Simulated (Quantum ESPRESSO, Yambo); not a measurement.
# Excitons of PbS (Galena) on ever denser meshes, part 2 of 4

Aim: follow the lowest exciton of PbS (Galena) as the mesh is refined.

Quantum ESPRESSO 7.5 and Yambo 5.3.0; PBE and many-body steps on it, plane waves. Known limits of the many-body steps: not at the basis limit; model gap, bands may invert with spin-orbit coupling; mesh may overstate the screening; no spin-orbit coupling; coarse k mesh; bindings not settled in the k mesh.

So far. Step 4 (Screening and self-energy, 4×4×4 mesh, 132 bands …): The gap on the mesh goes from 0.37 eV to 0.60 eV, a correction of +0.23 eV. Step 5 (Empty states on the mesh, 4×4×4 mesh, 26 bands): On this mesh the gap is 0.368 eV.

The database entry behind the starting cell differs from later determinations by our own check (about 0.1 % short), so it need not match the best structure at ambient conditions.

### 7. Excitons

Optical absorption needs the electron-hole interaction, solved here in a basis of vertical transitions on the mesh.

This step: Bethe-Salpeter equation on PBE with a scissors shift, plane waves, norm-conserving pseudopotentials.

bse3.in reads:

```
optics
bss
bse
em1s
dipoles
rim_cut
RandQpts= 1000000
RandGvec= 1 RL
Chimod= "HARTREE"
BSKmod= "SEX"
BSEmod= "resonant"
BSSmod= "d"
BSENGexx= 20 Ry
BSENGBlk= 4 Ry
% BSEQptR
 1 | 1 |
%
% BSEBands
 12 | 18 |
%
% BEnRange
 0 | 3 | eV
%
% BDmRange
 0.1 | 0.1 | eV
%
BEnSteps= 61
% BLongDir
 1 | 0 | 0 |
%
% BndsRnXs
 5 | 26 |
%
NGsBlkXs= 4 Ry
% LongDrXs
 1 | 1 | 1 |
%
% KfnQP_E
 0.231 | 1.0 | 1.0 |
%
WRbsWF
FFTGvecs= 34 Ry
```

Command:

```sh
> OMP_NUM_THREADS=1 mpirun -n 4 yambo -F bse3.in -J bse3 -C bse3 > bse3.log
```

The program printed:

```text
 Yambo, version 5.3.0

 [02] CORE Variables Setup
 =========================

  [... cell, symmetries and grids as in the set-up ...]

  [02.05] Energies & Occupations
  ==============================

  [X] === General ===
  [X] Electronic Temperature                        :  0.000000  0.000000 [eV K]
  [X] Bosonic    Temperature                        :  0.000000  0.000000 [eV K]
  [X] Finite Temperature mode                       : no
  [X] El. density                                   :  0.53669E+24 [cm-3]
  [X] Fermi Level                                   :  9.908065 [eV]

  [X] === Gaps and Widths ===
  [X] Conduction Band Min                           :  0.368214 [eV]
  [X] Valence Band Max                              :  0.000000 [eV]
  [X] Filled Bands                                  :  14
  [X] Empty Bands                                   :  15  26
  [X] Direct Gap                                    :  0.368214 [eV]
  [X] Direct Gap localized at k                     :  3
  [X] Indirect Gap                                  :  0.368214 [eV]
  [X] Indirect Gap between kpts                     :  3  3
  [X] Last valence band width                       :  3.438851 [eV]
  [X] 1st conduction band width                     :  4.848503 [eV]

 [03] Transferred momenta grid and indexing
 ==========================================

 [BZ sampling] Q-grid is User defined and/or read from the database

 IBZ Q-points                                      :   8
 BZ  Q-points                                      :   64

 K/Q-points units:
 rlu = crystal or reduced units; cc = cartesian coordinates; iku = interal k-units

 Q [1]          [rlu]:  0.000000  0.000000  0.000000
 Q [2]          [rlu]:  0.43103E-17  0.43103E-17  0.25000
 Q [3]          [rlu]: -0.86205E-17 -0.86205E-17 -0.50000
 Q [4]          [rlu]:  0.82859E-17  0.25000      0.25000
 Q [5]          [rlu]:  0.91933E-17  0.25000      0.50000
 Q [6]          [rlu]: -0.86205E-17  0.25000     -0.25000
 Q [7]          [rlu]: -0.16572E-16 -0.50000     -0.50000
 Q [8]          [rlu]:  0.250000 -0.500000 -0.250000

  [03.01] X + BSE indexes
  =======================

   [03.01.01] Sigma indexes
   ========================

 [04] Coloumb potential Random Integration (RIM)
 ===============================================

  [04.01] RIM initialization
  ==========================

  * Diagonal components only detected *

  8 x (sBL volume)        :  0.088068 [a.u.]
  sBZ random points       :  1000000
  Points outside the sBZ  :   7999624
  RL volume               :  0.704546 [a.u.]
  Integrated volume       :  0.704579 [a.u.]

  [04.02] RIM integrals
  =====================

  Gamma point sphere radius             :  0.080703 [a.u.]
  Points outside the sphere             :   799635
  [Int_sBZ(q=0) 1/q^2]*(Vol_sBZ)^(-1/3) =:  7.763403
                                 should be <:  7.795600

  Summary of Coulomb integrals for non-metallic bands |Q|[au] RIM/Bare

  Q [1] 0.100000E-4 0.995870 * Q [2] 0.242726 1.064399
  Q [4] 0.280276 1.062895 * Q [6] 0.396371 1.025542
  Q [5] 0.464786 1.018794 * Q [3] 0.485453 1.016436
  Q [7] 0.560553 1.013461 * Q [8] 0.626717 1.010414

 [WARNING] [BS] User bands 12-18 break level degeneracy

 [05] External/Internal QP corrections
 =====================================

 [QP_apply] Action to be applied: USER defined scissor

  [05.01]  QP corrections report
  ==============================

  [K+QP] === General ===
  [K+QP] Electronic Temperature                     :  0.000000  0.000000 [eV K]
  [K+QP] Bosonic    Temperature                     :  0.000000  0.000000 [eV K]
  [K+QP] Finite Temperature mode                    : no
  [K+QP] El. density                                :  0.53669E+24 [cm-3]
  [K+QP] Fermi Level                                :  0.000000 [eV]

  [K+QP] === Gaps and Widths ===
  [K+QP] Conduction Band Min                        :  0.599214 [eV]
  [K+QP] Valence Band Max                           :  0.000000 [eV]
[...]

 [11] Game Over & Game summary
```

Hardware: 4 MPI ranks of Arm Neoverse V2, shared host.

Numbers from this step:

```yaml
transitions_in_the_window: 768
direct_gap_of_the_transition_levels: 0.5992 eV
lowest_state: 0.5841 eV
first_strong_exciton_over_a_fiftieth_of_the_strongest_listed: 0.5927 eV
binding_of_the_lowest_state_below_the_direct_gap: 0.01511 eV
coulomb_term_of_one_mesh_cell: 0.04718 eV
```

The binding is 0.32 times the screened Coulomb term of one mesh cell (0.05 eV), so it is not shown settled.

The lowest state lies at 0.584 eV, 0.015 eV under the direct gap.

Lines within 3 meV are set at the lowest of them, and the highest group, which the list may cut short, is left out. Exciton lines, with heights relative to the strongest:

| position (eV) | lines merged | strength, relative |
| --- | --- | --- |
| 0.584 | 1 | 0.0 |
| 0.593 | 3 | 100 |
| 2.148 | 3 | 61 |
| 2.166 | 3 | 0.0 |
| 2.180 | 2 | 0.0 |
| 2.329 | 3 | 36 |
| 2.349 | 3 | 0.0 |
| 2.360 | 2 | 0.0 |

Field along x; broadening 0.1 eV; transition window only. Limits: finite bands, cutoff and mesh; mesh may overstate the screening; no spin-orbit coupling; coarse k mesh; exciton not shown settled in the k mesh. The ε₂ by photon energy; read off at these points:

| photon energy (eV) | BSE | no electron-hole interaction |
| --- | --- | --- |
| 0.00 | 3.31 | 3.03 |
| 0.10 | 4.63 | 4.21 |
| 0.15 | 5.61 | 5.10 |
| 0.25 | 8.89 | 8.03 |
| 0.30 | 11.7 | 10.6 |
| 0.40 | 23.4 | 20.8 |
| 0.50 | 58.7 | 51.6 |
| 0.55 | 92.1 | 82.2 |
| 0.60 | 108 | 102 |
| 0.65 | 82.1 | 81.2 |
| 0.75 | 31.8 | 31.6 |
| 0.80 | 21.1 | 20.8 |
| 0.90 | 11.2 | 10.8 |
| 0.95 | 8.72 | 8.33 |
| 1.05 | 5.94 | 5.56 |
| 1.15 | 4.55 | 4.17 |
| 1.20 | 4.14 | 3.74 |
| 1.30 | 3.68 | 3.22 |
| 1.40 | 3.56 | 3.00 |
| 1.45 | 3.62 | 2.99 |
| 1.55 | 3.98 | 3.14 |
| 1.60 | 4.32 | 3.32 |
| 1.70 | 5.45 | 3.96 |
| 1.80 | 7.70 | 5.20 |
| 1.85 | 9.63 | 6.23 |
| 1.95 | 17.3 | 10.1 |
| 2.05 | 39.7 | 20.1 |
| 2.10 | 61.6 | 31.2 |
| 2.15 | 77.3 | 47.9 |
| 2.20 | 69.0 | 58.9 |
| 2.25 | 59.6 | 52.3 |
| 2.35 | 56.3 | 48.1 |
| 2.45 | 32.9 | 42.0 |
| 2.50 | 23.9 | 32.1 |
| 2.60 | 12.3 | 15.0 |
| 2.70 | 8.03 | 8.59 |
| 2.75 | 7.04 | 7.14 |
| 2.85 | 6.24 | 5.74 |
| 2.90 | 6.30 | 5.5 |
| 3.00 | 7.43 | 5.74 |

The program warns that the window of bands cuts a degenerate level, which breaks the symmetry of states and spectrum.

### 8. Triplet (no exchange term)

bse4.in, as its differences from bse3.in of step 7:

```diff
@@ -12,3 +12,3 @@
 BSSmod= "d"
-BSENGexx= 20 Ry
+BSENGexx= 1 RL
 BSENGBlk= 4 Ry
```

Command:

```sh
> OMP_NUM_THREADS=1 mpirun -n 4 yambo -F bse4.in -J bse4,bse3_W -C bse4 > bse4.log
```

The program printed:

```text
 Yambo, version 5.3.0

 [02] CORE Variables Setup
 =========================

  [... cell, symmetries and grids as in the set-up ...]

  [02.05] Energies & Occupations
  ==============================

  [X] === General ===
  [X] Electronic Temperature                        :  0.000000  0.000000 [eV K]
  [X] Bosonic    Temperature                        :  0.000000  0.000000 [eV K]
  [X] Finite Temperature mode                       : no
  [X] El. density                                   :  0.53669E+24 [cm-3]
  [X] Fermi Level                                   :  9.908065 [eV]

  [X] === Gaps and Widths ===
  [X] Conduction Band Min                           :  0.368214 [eV]
  [X] Valence Band Max                              :  0.000000 [eV]
  [X] Filled Bands                                  :  14
  [X] Empty Bands                                   :  15  26
  [X] Direct Gap                                    :  0.368214 [eV]
  [X] Direct Gap localized at k                     :  3
  [X] Indirect Gap                                  :  0.368214 [eV]
  [X] Indirect Gap between kpts                     :  3  3
  [X] Last valence band width                       :  3.438851 [eV]
  [X] 1st conduction band width                     :  4.848503 [eV]

 [03] Transferred momenta grid and indexing
 ==========================================

 IBZ Q-points                                      :   8
 BZ  Q-points                                      :   64

 K/Q-points units:
 rlu = crystal or reduced units; cc = cartesian coordinates; iku = interal k-units

 Q [1]          [rlu]:  0.000000  0.000000  0.000000
 Q [2]          [rlu]:  0.43103E-17  0.43103E-17  0.25000
 Q [3]          [rlu]: -0.86205E-17 -0.86205E-17 -0.50000
[...]

 [11] Game Over & Game summary
[key lines of the parts left out:]
```

Hardware: 4 MPI ranks.

The lowest triplet lies at 0.554 eV; without spin-orbit coupling triplets are dark, so no spectrum is read.

The program warns that the window of bands cuts a degenerate level, which breaks the symmetry of states and spectrum.

### 9. Empty states on the mesh, 6×6×6 mesh, 26 bands

This step: Quantum ESPRESSO 7.5; DFT, PBE, plane waves, norm-conserving pseudopotentials.

pw.in reads:

```
&control
  calculation = 'nscf'
  prefix = 'x'
  outdir = 'o'
  pseudo_dir = 'pseudo'
/
&system
  ibrav = 0
  nat = 2
  ntyp = 2
  ecutwfc = 76.0
  nbnd = 26
  force_symmorphic = .true.
/
&electrons
  conv_thr = 1e-9
  electron_maxstep = 80
  diago_full_acc = .true.
  diago_thr_init = 5e-6
/
ATOMIC_SPECIES
  Pb 207.2 Pb.upf
  S 32.06 S.upf
CELL_PARAMETERS angstrom
  0.0000000000 2.9657500000 2.9657500000
  2.9657500000 -0.0000000000 2.9657500000
  2.9657500000 2.9657500000 0.0000000000
ATOMIC_POSITIONS crystal
  Pb 0.0000000000 0.0000000000 0.0000000000
  S 0.5000000000 0.5000000000 0.5000000000
K_POINTS automatic
  6 6 6 0 0 0
```

Command:

```sh
> OMP_NUM_THREADS=1 mpirun -n 4 pw.x -nk 4 -in pw.in > pw.out
```

The program printed:

```text
[banner, memory and clock lines left out]
Program PWSCF v.7.5 starts

     Atomic positions and unit cell read from directory:
     o/x.save/

     Message from routine setup:
     using ibrav=0 with symmetry is DISCOURAGED, use correct ibrav instead

     G-vector sticks info

     bravais-lattice index     =            0
     lattice parameter (alat)  =       7.9259  a.u.
     unit-cell volume          =     352.0710 (a.u.)^3
     number of atoms/cell      =            2
     number of atomic types    =            2
     number of electrons       =        28.00
[...]
15.1248  16.6175  16.6175  16.6175  18.5810  18.9696  18.9696  19.2063
    29.9258  29.9258

          k = 0.1179 0.1179-0.1179 (  3906 PWs)   bands (ev):

[...]
27.3936  27.8124

          k = 0.2357 0.2357-0.2357 (  3897 PWs)   bands (ev):

[...]
-6.8824  -2.8625   1.7807   8.0004   8.0004   9.1754  11.3839  12.4668
    12.4668  17.2781  18.6083  18.6083  22.1438  23.4159  23.4159  24.0208
    24.6483  24.6483

          k =-0.3536-0.3536 0.3536 (  3906 PWs)   bands (ev):

     [... further k-points ...]

     highest occupied, lowest unoccupied level (ev):     9.9081   10.2763

     XML data file, pseudopotentials, collected wavefunctions
```

The job ended after 2.9 s (4 MPI ranks; peak memory 0.24 GiB; 11 s of CPU time).

Numbers from this step:

- gap: 0.3682 eV
- k of the valence top: 0, 0, -0.5
- k of the conduction bottom: 0, 0, -0.5
- least direct gap: 0.3682 eV
- k points computed: 16
- lowest point of the top converged band, above the valence top: 14.74 eV

On this mesh the gap is 0.368 eV.

### 10. Conversion and set-up

This step: Yambo 5.3.0; conversion and set-up on PBE, plane waves, norm-conserving pseudopotentials.

Command:

```sh
> (cd o/x.save; p2y > p2y.log; mv SAVE ../..); yambo > setup.log
```

The program printed:

```text
 Yambo, version 5.3.0

 [02] CORE Variables Setup
 =========================

  [02.01] Unit cells
  ==================

  Cell kind             :  FCC
  Atoms in the cell     :  Pb  S
  number of Pb atoms    :  1
  number of S  atoms    :  1

  List of atomic masses
  Mass of Pb    :  207.2000
  Mass of S     :  32.06000

  List of atomic coordinates    : [cc]
  Pb1       :  0.000000  0.000000  0.000000  order 1
  S1       :  5.604455  5.604455  5.604455  order 2

  Alat factors          :  5.604455  5.604455  5.604455 [a.u.]
  Direct lattice volume :  352.0710 [a.u.]
[...]
Q [ 1]         [rlu]:  0.000000  0.000000  0.000000
 Q [ 2]         [rlu]: -0.37512E-17 -0.37512E-17  0.16667
 Q [ 3]         [rlu]: -0.75025E-17 -0.75025E-17  0.33333
[...]
Q [ 8]         [rlu]: -0.86205E-17  0.16667     -0.33333
 Q [ 9]         [rlu]:  0.35258E-16  0.16667     -0.16667
 Q [10]         [rlu]: -0.13709E-16  0.33333      0.33333
     [... 4 further rows ...]
 Q [15]         [rlu]:  0.166667  0.333333 -0.333333
 Q [16]         [rlu]:  0.166667 -0.500000 -0.333333

  [03.01] X indexes
  =================

   [03.01.01] Sigma indexes
   ========================

 [06] Game Over & Game summary
```

(Continued in part 3 of 4.)

[Paths, hosts, dates, memory and timing lines, banners, echoed tables and standing remarks are left out of the program output.]

[Logs are printed without paths, hosts, clocks, repeated set-up lines and the standing remarks that a program may print on its own settings, such as how far it seeks lower states.]

[Runs of the session that timed out or met a known fault of the program may be left out.]

[Hosts, paths, dates, database ids (printed as entryN), source tags and the programs' standing remarks are cut or masked in the printed files.]
